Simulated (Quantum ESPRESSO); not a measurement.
# Band extrema and thermoelectric coefficients of RbCl, part 2 of 3

Wanted: the gap, valleys, effective masses and constant-relaxation-time transport of RbCl.

Quantum ESPRESSO 7.5; DFT PBEsol, scalar-relativistic, plane waves, PseudoDojo norm-conserving pseudopotentials.

So far, gap on the ground-state mesh (eV): step 2 (a first look on a coarse mesh) 4.89.

The database entry behind the starting cell differs from later determinations by our own check (about 0.5 % short), so it need not match the best structure at ambient conditions.

## (3) Ground state

The self-consistent density of the unstrained cell, on which its band runs build.

Contents of scf.in:

```
 &control
    calculation='scf',
    prefix='x',
    outdir='./tmp',
    pseudo_dir='./pseudo',
    tprnfor=.true.,
    tstress=.true.,
 /
 &system
    ibrav=0,
    nat=2,
    ntyp=2,
    ecutwfc=58.0,
    occupations='fixed',
    nbnd=10,
 /
 &electrons
    conv_thr=1.0d-12,
    mixing_beta=0.7,
    electron_maxstep=100,
 /
ATOMIC_SPECIES
 Rb     85.4678  Rb.upf
 Cl     35.4500  Cl.upf
CELL_PARAMETERS angstrom
     0.000000000    3.274000000    3.274000000
     3.274000000    0.000000000    3.274000000
     3.274000000    3.274000000    0.000000000
ATOMIC_POSITIONS crystal
 Rb     0.000000000   0.000000000   0.000000000
 Cl     0.500000000   0.500000000   0.500000000
K_POINTS automatic
 6 6 6 0 0 0
```

On the command line:

```
OMP_NUM_THREADS=1 mpirun -n 4 pw.x -nk 4 -in scf.in > scf.out
```

The program printed:

```text
[banner, memory and clock lines left out]
Program PWSCF v.7.5

     Message from routine setup:
     using ibrav=0 with symmetry is DISCOURAGED, use correct ibrav instead

     G-vector sticks info

     bravais-lattice index     =            0
     lattice parameter (alat)  =       8.7497  a.u.
     unit-cell volume          =     473.6555 (a.u.)^3
     number of atoms/cell      =            2
     number of atomic types    =            2
     number of electrons       =        16.00
     number of Kohn-Sham states=           10
     kinetic-energy cutoff     =      58.0000  Ry
     charge density cutoff     =     232.0000  Ry
     scf convergence threshold =      1.0E-12
     mixing beta               =       0.7000
     number of iterations used =            8  plain     mixing
     Exchange-correlation= PBESOL
                           (   1   4  10   8   0   0   0)

     celldm(1)=   8.749687  celldm(2)=   0.000000  celldm(3)=   0.000000
     celldm(4)=   0.000000  celldm(5)=   0.000000  celldm(6)=   0.000000

     crystal axes: (cart. coord. in units of alat)
               a(1) = (   0.000000   0.707107   0.707107 )
               a(2) = (   0.707107   0.000000   0.707107 )
               a(3) = (   0.707107   0.707107   0.000000 )

     reciprocal axes: (cart. coord. in units 2 pi/alat)
               b(1) = ( -0.707107  0.707107  0.707107 )
               b(2) = (  0.707107 -0.707107  0.707107 )
               b(3) = (  0.707107  0.707107 -0.707107 )

     PseudoPot. # 1 for Rb read from file:
     ./pseudo/Rb.upf
     Pseudo is Norm-conserving + core correction, Zval =  9.0
     Using radial grid of 2280 points,  6 beta functions with:
                l(1) =   0
                l(2) =   0
                l(3) =   1
                l(4) =   1
                l(5) =   2
                l(6) =   2

     PseudoPot. # 2 for Cl read from file:
     ./pseudo/Cl.upf
     Pseudo is Norm-conserving + core correction, Zval =  7.0
     Using radial grid of 1028 points,  6 beta functions with:
                l(1) =   0
                l(2) =   0
                l(3) =   1
                l(4) =   1
                l(5) =   2
                l(6) =   2

     atomic species   valence    mass     pseudopotential
     Rb                9.00    85.46780     Rb( 1.00)
     Cl                7.00    35.45000     Cl( 1.00)

     48 Sym. Ops., with inversion, found

   Cartesian axes

     site n.     atom                  positions (alat units)
         1        Rb     tau(   1) = (   0.0000000   0.0000000   0.0000000  )
         2        Cl     tau(   2) = (   0.7071068   0.7071068   0.7071068  )

     number of k points=    16
                       cart. coord. in units 2pi/alat
        k(    1) = (   0.0000000   0.0000000   0.0000000), wk =   0.0092593
        k(    2) = (   0.1178511   0.1178511  -0.1178511), wk =   0.0740741
        k(    3) = (   0.2357023   0.2357023  -0.2357023), wk =   0.0740741
        k(    4) = (  -0.3535534  -0.3535534   0.3535534), wk =   0.0370370
        k(    5) = (   0.2357023   0.0000000  -0.0000000), wk =   0.0555556
        k(    6) = (   0.3535534   0.1178511  -0.1178511), wk =   0.2222222
        k(    7) = (  -0.2357023  -0.4714045   0.4714045), wk =   0.2222222
        k(    8) = (  -0.1178511  -0.3535534   0.3535534), wk =   0.2222222
        k(    9) = (   0.0000000  -0.2357023   0.2357023), wk =   0.1111111
        k(   10) = (   0.4714045   0.0000000  -0.0000000), wk =   0.0555556
        k(   11) = (  -0.1178511  -0.5892557   0.5892557), wk =   0.2222222
        k(   12) = (  -0.0000000  -0.4714045   0.4714045), wk =   0.1111111
        k(   13) = (  -0.7071068   0.0000000   0.0000000), wk =   0.0277778
        k(   14) = (  -0.2357023  -0.4714045   0.7071068), wk =   0.2222222
        k(   15) = (  -0.1178511  -0.3535534   0.5892557), wk =   0.2222222
        k(   16) = (  -0.7071068   0.2357023   0.0000000), wk =   0.1111111

     Dense  grid:    28325 G-vectors     FFT dimensions: (  45,  45,  45)

     Initial potential from superposition of free atoms

     starting charge      15.9760, renormalised to      16.0000
     Starting wfcs are    9 randomized atomic wfcs +    1 random wfcs

     per-process dynamical memory:    24.6 Mb

     Self-consistent Calculation

     iteration #  1     ecut=    58.00 Ry     beta= 0.70
     Davidson diagonalization with overlap
     ethr =  1.00E-02,  avg # of iterations =  5.4

     Threshold (ethr) on eigenvalues was too large:
     Diagonalizing with lowered threshold

     Davidson diagonalization with overlap
     ethr =  4.83E-04,  avg # of iterations =  2.9

     total energy              =     -87.06377230 Ry
     estimated scf accuracy    <       0.07447940 Ry

     iteration #  2     ecut=    58.00 Ry     beta= 0.70
     Davidson diagonalization with overlap
     ethr =  4.65E-04,  avg # of iterations =  2.9

     total energy              =     -87.08555764 Ry
     estimated scf accuracy    <       0.02511326 Ry

     iteration #  3     ecut=    58.00 Ry     beta= 0.70
     Davidson diagonalization with overlap
     ethr =  1.57E-04,  avg # of iterations =  2.4

     total energy              =     -87.09076772 Ry
     estimated scf accuracy    <       0.00034782 Ry

     iteration #  4     ecut=    58.00 Ry     beta= 0.70
     Davidson diagonalization with overlap
     ethr =  2.17E-06,  avg # of iterations =  7.7

     total energy              =     -87.09084598 Ry
     estimated scf accuracy    <       0.00003233 Ry

     iteration #  5     ecut=    58.00 Ry     beta= 0.70
     Davidson diagonalization with overlap
     ethr =  2.02E-07,  avg # of iterations =  2.0

     total energy              =     -87.09085233 Ry
     estimated scf accuracy    <       0.00000169 Ry

     iteration #  6     ecut=    58.00 Ry     beta= 0.70
     Davidson diagonalization with overlap
     ethr =  1.06E-08,  avg # of iterations =  3.4

     total energy              =     -87.09085324 Ry
     estimated scf accuracy    <       0.00000053 Ry

     iteration #  7     ecut=    58.00 Ry     beta= 0.70
     Davidson diagonalization with overlap
     ethr =  3.31E-09,  avg # of iterations =  2.0

     total energy              =     -87.09085336 Ry
     estimated scf accuracy    <          5.7E-10 Ry

     iteration #  8     ecut=    58.00 Ry     beta= 0.70
     Davidson diagonalization with overlap
     ethr =  3.59E-12,  avg # of iterations =  5.6

     total energy              =     -87.09085336 Ry
     estimated scf accuracy    <          8.6E-10 Ry

     iteration #  9     ecut=    58.00 Ry     beta= 0.70
     Davidson diagonalization with overlap
     ethr =  3.59E-12,  avg # of iterations =  2.0

     total energy              =     -87.09085336 Ry
     estimated scf accuracy    <          1.1E-10 Ry

     iteration # 10     ecut=    58.00 Ry     beta= 0.70
     Davidson diagonalization with overlap
     ethr =  7.12E-13,  avg # of iterations =  2.0

     total energy              =     -87.09085336 Ry
     estimated scf accuracy    <          1.3E-12 Ry

     iteration # 11     ecut=    58.00 Ry     beta= 0.70
     Davidson diagonalization with overlap
     ethr =  1.00E-13,  avg # of iterations =  1.6

     End of self-consistent calculation

          k = 0.0000 0.0000 0.0000 (  3527 PWs)   bands (ev):

   -22.7701 -10.9042  -6.8227  -6.8227  -6.8227   1.0772   1.0772   1.0772
     5.9674   8.9826

          k = 0.1179 0.1179-0.1179 (  3557 PWs)   bands (ev):

   -22.7657 -10.9217  -6.8260  -6.8260  -6.8150   0.8045   0.9817   0.9817
     6.6053   8.8015

          k = 0.2357 0.2357-0.2357 (  3548 PWs)   bands (ev):

   -22.7569 -10.9562  -6.8323  -6.8323  -6.7999   0.3582   0.8020   0.8020
     7.9571   8.8013

          k =-0.3536-0.3536 0.3536 (  3582 PWs)   bands (ev):

   -22.7524 -10.9733  -6.8355  -6.8355  -6.7925   0.1668   0.7171   0.7171
     8.7167   9.0008

          k = 0.2357 0.0000-0.0000 (  3543 PWs)   bands (ev):

   -22.7643 -10.9187  -6.8500  -6.8500  -6.7980   0.6763   1.0366   1.0366
     6.7091   8.3153

          k = 0.3536 0.1179-0.1179 (  3528 PWs)   bands (ev):

   -22.7571 -10.9302  -6.8670  -6.8641  -6.8294   0.4667   0.8820   0.9317
     7.7071   8.1514

          k =-0.2357-0.4714 0.4714 (  3533 PWs)   bands (ev):

   -22.7512 -10.9442  -6.8975  -6.8602  -6.8351   0.3412   0.7435   0.7812
     8.5163   8.8815

          k =-0.1179-0.3536 0.3536 (  3537 PWs)   bands (ev):

   -22.7526 -10.9470  -6.9176  -6.8362  -6.8065   0.3217   0.7309   0.8399
     8.4636   8.8142

          k = 0.0000-0.2357 0.2357 (  3545 PWs)   bands (ev):

   -22.7599 -10.9359  -6.8813  -6.8190  -6.7968   0.5178   0.8269   0.9841
     7.3837   8.5821

          k = 0.4714 0.0000-0.0000 (  3535 PWs)   bands (ev):

   -22.7530 -10.8946  -6.9401  -6.9050  -6.9050   0.5483   0.9865   0.9865
     7.4673   8.0449

          k =-0.1179-0.5893 0.5893 (  3521 PWs)   bands (ev):

   -22.7488 -10.8844  -7.0342  -6.9088  -6.9022   0.6634   0.8410   0.9101
     7.5855   9.0551

          k =-0.0000-0.4714 0.4714 (  3526 PWs)   bands (ev):

   -22.7486 -10.9109  -7.0222  -6.8747  -6.8547   0.5052   0.7843   0.8166
     8.3408   9.3098

          k =-0.7071 0.0000 0.0000 (  3490 PWs)   bands (ev):

   -22.7476 -10.8537  -7.1035  -6.9327  -6.9327   0.7507   0.9749   0.9749
     7.1498   9.0828

          k =-0.2357-0.4714 0.7071 (  3535 PWs)   bands (ev):

   -22.7514 -10.9176  -6.9442  -6.9163  -6.8274   0.4754   0.7783   0.9146
     8.1244   8.5352

          k =-0.1179-0.3536 0.5893 (  3534 PWs)   bands (ev):

   -22.7486 -10.9109  -6.9742  -6.9662  -6.8112   0.5060   0.7956   0.8044
     8.6790   8.7567

          k =-0.7071 0.2357 0.0000 (  3506 PWs)   bands (ev):

   -22.7474 -10.8805  -7.0611  -6.9757  -6.8401   0.6982   0.7857   0.8948
     7.8647   9.5534

     highest occupied, lowest unoccupied level (ev):     1.0772    5.9674

!    total energy              =     -87.09085336 Ry
     estimated scf accuracy    <          2.0E-13 Ry

     The total energy is the sum of the following terms:
     one-electron contribution =     -20.45023909 Ry
     hartree contribution      =      15.59873917 Ry
     xc contribution           =     -22.97454338 Ry
     ewald contribution        =     -59.26481007 Ry

     convergence has been achieved in  11 iterations

     Forces acting on atoms (cartesian axes, Ry/au):

     atom    1 type  1   force =     0.00000000    0.00000000   -0.00000000
     atom    2 type  2   force =     0.00000000    0.00000000   -0.00000000

     Total force =     0.000000     Total SCF correction =     0.000000

     Computing stress (Cartesian axis) and pressure

          total   stress  (Ry/bohr**3)                   (kbar)     P=       -0.49
  -0.00000336   0.00000000   0.00000000           -0.49        0.00        0.00
  -0.00000000  -0.00000336   0.00000000           -0.00       -0.49        0.00
   0.00000000   0.00000000  -0.00000336            0.00        0.00       -0.49

     XML data file, charge density, pseudopotentials, collected wavefunctions
```

Wall time 4.9 s (4 MPI ranks of Intel Xeon 6975P-C (Granite Rapids), shared host); peak memory 0.08 GiB; 18 s of CPU time.

Numbers from this step:

| Quantity | Value |
| --- | --- |
| pressure | -0.04900 GPa |

At this level the gap is 4.89 eV on the k-mesh of the self-consistent run, which can miss the band edges.

## (4) Bands over the whole zone

Transport needs the bands over the whole zone. They are solved at fixed density on 18×18×18 points, with empty bands.

Contents of nscf.in:

```
 &control
  verbosity = 'high'
    calculation='nscf',
    prefix='x',
    outdir='./tmp',
    pseudo_dir='./pseudo',
 /
 &system
  nbnd = 16
    ibrav=0,
    nat=2,
    ntyp=2,
    ecutwfc=58.0,
    occupations='fixed',
 /
 &electrons
  diago_full_acc = .true.
  diago_thr_init = 1.0d-9
    conv_thr=1.0d-12,
    mixing_beta=0.7,
    electron_maxstep=100,
 /
ATOMIC_SPECIES
 Rb     85.4678  Rb.upf
 Cl     35.4500  Cl.upf
CELL_PARAMETERS angstrom
     0.000000000    3.274000000    3.274000000
     3.274000000    0.000000000    3.274000000
     3.274000000    3.274000000    0.000000000
ATOMIC_POSITIONS crystal
 Rb     0.000000000   0.000000000   0.000000000
 Cl     0.500000000   0.500000000   0.500000000
K_POINTS automatic
 18 18 18 0 0 0
```

On the command line:

```
OMP_NUM_THREADS=1 mpirun -n 4 pw.x -nk 4 -in nscf.in > nscf.out
```

The program printed:

```text
[banner, memory and clock lines left out]
Program PWSCF v.7.5

     Atomic positions and unit cell read from directory:
     ./tmp/x.save/

     Message from routine setup:
     using ibrav=0 with symmetry is DISCOURAGED, use correct ibrav instead

     G-vector sticks info

     bravais-lattice index     =            0
     lattice parameter (alat)  =       8.7497  a.u.
     unit-cell volume          =     473.6555 (a.u.)^3
     number of atoms/cell      =            2
     number of atomic types    =            2
     number of electrons       =        16.00
     number of Kohn-Sham states=           16
     kinetic-energy cutoff     =      58.0000  Ry
     charge density cutoff     =     232.0000  Ry
     Exchange-correlation= PBESOL
                           (   1   4  10   8   0   0   0)

     celldm(1)=   8.749687  celldm(2)=   0.000000  celldm(3)=   0.000000
     celldm(4)=   0.000000  celldm(5)=   0.000000  celldm(6)=   0.000000

     crystal axes: (cart. coord. in units of alat)
               a(1) = (   0.000000   0.707107   0.707107 )
               a(2) = (   0.707107   0.000000   0.707107 )
               a(3) = (   0.707107   0.707107   0.000000 )

     reciprocal axes: (cart. coord. in units 2 pi/alat)
               b(1) = ( -0.707107  0.707107  0.707107 )
               b(2) = (  0.707107 -0.707107  0.707107 )
               b(3) = (  0.707107  0.707107 -0.707107 )

     PseudoPot. # 1 for Rb read from file:
     ./pseudo/Rb.upf
     Pseudo is Norm-conserving + core correction, Zval =  9.0
     Using radial grid of 2280 points,  6 beta functions with:
                l(1) =   0
                l(2) =   0
                l(3) =   1
                l(4) =   1
                l(5) =   2
                l(6) =   2

     PseudoPot. # 2 for Cl read from file:
     ./pseudo/Cl.upf
     Pseudo is Norm-conserving + core correction, Zval =  7.0
     Using radial grid of 1028 points,  6 beta functions with:
                l(1) =   0
                l(2) =   0
                l(3) =   1
                l(4) =   1
                l(5) =   2
                l(6) =   2

     atomic species   valence    mass     pseudopotential
     Rb                9.00    85.46780     Rb( 1.00)
     Cl                7.00    35.45000     Cl( 1.00)

     48 Sym. Ops., with inversion, found

   Cartesian axes

     site n.     atom                  positions (alat units)
         1        Rb     tau(   1) = (   0.0000000   0.0000000   0.0000000  )
         2        Cl     tau(   2) = (   0.7071068   0.7071068   0.7071068  )

   Crystallographic axes

     site n.     atom                  positions (cryst. coord.)
         1        Rb     tau(   1) = (  0.0000000  0.0000000  0.0000000  )
         2        Cl     tau(   2) = (  0.5000000  0.5000000  0.5000000  )

     number of k points=   195
                       cart. coord. in units 2pi/alat
        k(    1) = (   0.0000000   0.0000000   0.0000000), wk =   0.0003429
        k(    2) = (   0.0392837   0.0392837  -0.0392837), wk =   0.0027435
        k(    3) = (   0.0785674   0.0785674  -0.0785674), wk =   0.0027435
        k(    4) = (   0.1178511   0.1178511  -0.1178511), wk =   0.0027435
        k(    5) = (   0.1571348   0.1571348  -0.1571348), wk =   0.0027435
        k(    6) = (   0.1964186   0.1964186  -0.1964186), wk =   0.0027435
        [...]

                       cryst. coord.
        k(    1) = (   0.0000000   0.0000000   0.0000000), wk =   0.0003429
        k(    2) = (  -0.0000000  -0.0000000   0.0555556), wk =   0.0027435
        k(    3) = (  -0.0000000  -0.0000000   0.1111111), wk =   0.0027435
        k(    4) = (   0.0000000   0.0000000   0.1666667), wk =   0.0027435
        k(    5) = (  -0.0000000  -0.0000000   0.2222222), wk =   0.0027435
        k(    6) = (  -0.0000000  -0.0000000   0.2777778), wk =   0.0027435
        [...]

     Dense  grid:    28325 G-vectors     FFT dimensions: (  45,  45,  45)

     Dynamical RAM for                 wfc:       0.86 MB

     Dynamical RAM for     wfc (w. buffer):       0.86 MB

     Dynamical RAM for           str. fact:       0.86 MB

     Dynamical RAM for           local pot:       0.00 MB

     Dynamical RAM for          nlocal pot:       1.94 MB

     Dynamical RAM for                qrad:       2.45 MB

     Dynamical RAM for          rho,v,vnew:       3.38 MB

     Dynamical RAM for           G-vectors:       1.84 MB

     Dynamical RAM for          h,s,v(r/c):       0.05 MB

     Dynamical RAM for          <psi|beta>:       0.01 MB

     Dynamical RAM for                 psi:       1.73 MB

     Dynamical RAM for                hpsi:       1.73 MB

     Dynamical RAM for      wfcinit/wfcrot:       1.73 MB

     The potential is recalculated from file :
     ./tmp/x.save/charge-density

     Starting wfcs are    9 randomized atomic wfcs +    7 random wfcs

     Band Structure Calculation
     Davidson diagonalization with overlap

     Computing kpt #:     1  of    49 on this pool

     Computing kpt #:     2  of    49 on this pool

     Computing kpt #:     3  of    49 on this pool

     Computing kpt #:     4  of    49 on this pool

     Computing kpt #:     5  of    49 on this pool

     Computing kpt #:     6  of    49 on this pool

     Computing kpt #:     7  of    49 on this pool

     Computing kpt #:     8  of    49 on this pool

     Computing kpt #:     9  of    49 on this pool

     Computing kpt #:    10  of    49 on this pool

     Computing kpt #:    11  of    49 on this pool

     Computing kpt #:    12  of    49 on this pool

     Computing kpt #:    13  of    49 on this pool

     Computing kpt #:    14  of    49 on this pool

     Computing kpt #:    15  of    49 on this pool

     Computing kpt #:    16  of    49 on this pool

[...]
Computing kpt #:    42  of    49 on this pool

     Computing kpt #:    43  of    49 on this pool

     Computing kpt #:    44  of    49 on this pool

     Computing kpt #:    45  of    49 on this pool

     Computing kpt #:    46  of    49 on this pool

     Computing kpt #:    47  of    49 on this pool

     Computing kpt #:    48  of    49 on this pool

     Computing kpt #:    49  of    49 on this pool

     ethr =  1.00E-09,  avg # of iterations = 45.5

     End of band structure calculation

          k = 0.0000 0.0000 0.0000 (  3527 PWs)   bands (ev):

   -22.7701 -10.9042  -6.8227  -6.8227  -6.8227   1.0772   1.0772   1.0772
     5.9674   8.9826   8.9826   8.9826   9.9591   9.9591  13.0164  17.9488

          k = 0.0393 0.0393-0.0393 (  3527 PWs)   bands (ev):

   -22.7695 -10.9063  -6.8231  -6.8231  -6.8218   1.0418   1.0655   1.0655
     6.0446   8.9519   9.0222   9.0222  10.0073  10.0073  13.1515  17.6059

          k = 0.0786 0.0786-0.0786 (  3557 PWs)   bands (ev):

   -22.7680 -10.9124  -6.8242  -6.8242  -6.8191   0.9440   1.0320   1.0320
     6.2659   8.8786   9.1402   9.1402  10.1494  10.1494  13.5340  16.8996

          k = 0.1179 0.1179-0.1179 (  3557 PWs)   bands (ev):

   -22.7657 -10.9217  -6.8260  -6.8260  -6.8150   0.8045   0.9817   0.9817
     6.6053   8.8014   9.3341   9.3341  10.3779  10.3779  14.1074  16.1190

     [... levels at further points cut ...]
          k =-0.7071 0.3143-0.0000 (  3522 PWs)   bands (ev):

   -22.7473 -10.8882  -7.0333  -7.0036  -6.8125   0.6205   0.8150   0.8526
     8.3661   8.9454  10.2085  10.5613  12.4688  12.9079  13.4427  13.6175

     highest occupied, lowest unoccupied level (ev):     1.0772    5.9674

     XML data file, pseudopotentials, collected wavefunctions
```

It took 35 s on 4 MPI ranks; peak memory 0.08 GiB.

Numbers from this step:

```yaml
gap_on_the_band_mesh: 4.890 eV
```

(Part 2 of 3 ends here.)

[Launcher and loader lines and one remark on files are left out of these logs.]

[Logs are printed without paths, hosts, clocks, repeated set-up lines and the standing remarks that a program may print on its own settings, such as how far it seeks lower states.]

[Hosts, paths, dates, database ids (printed as entryN), source tags and the programs' standing remarks are cut or masked in the printed files.]
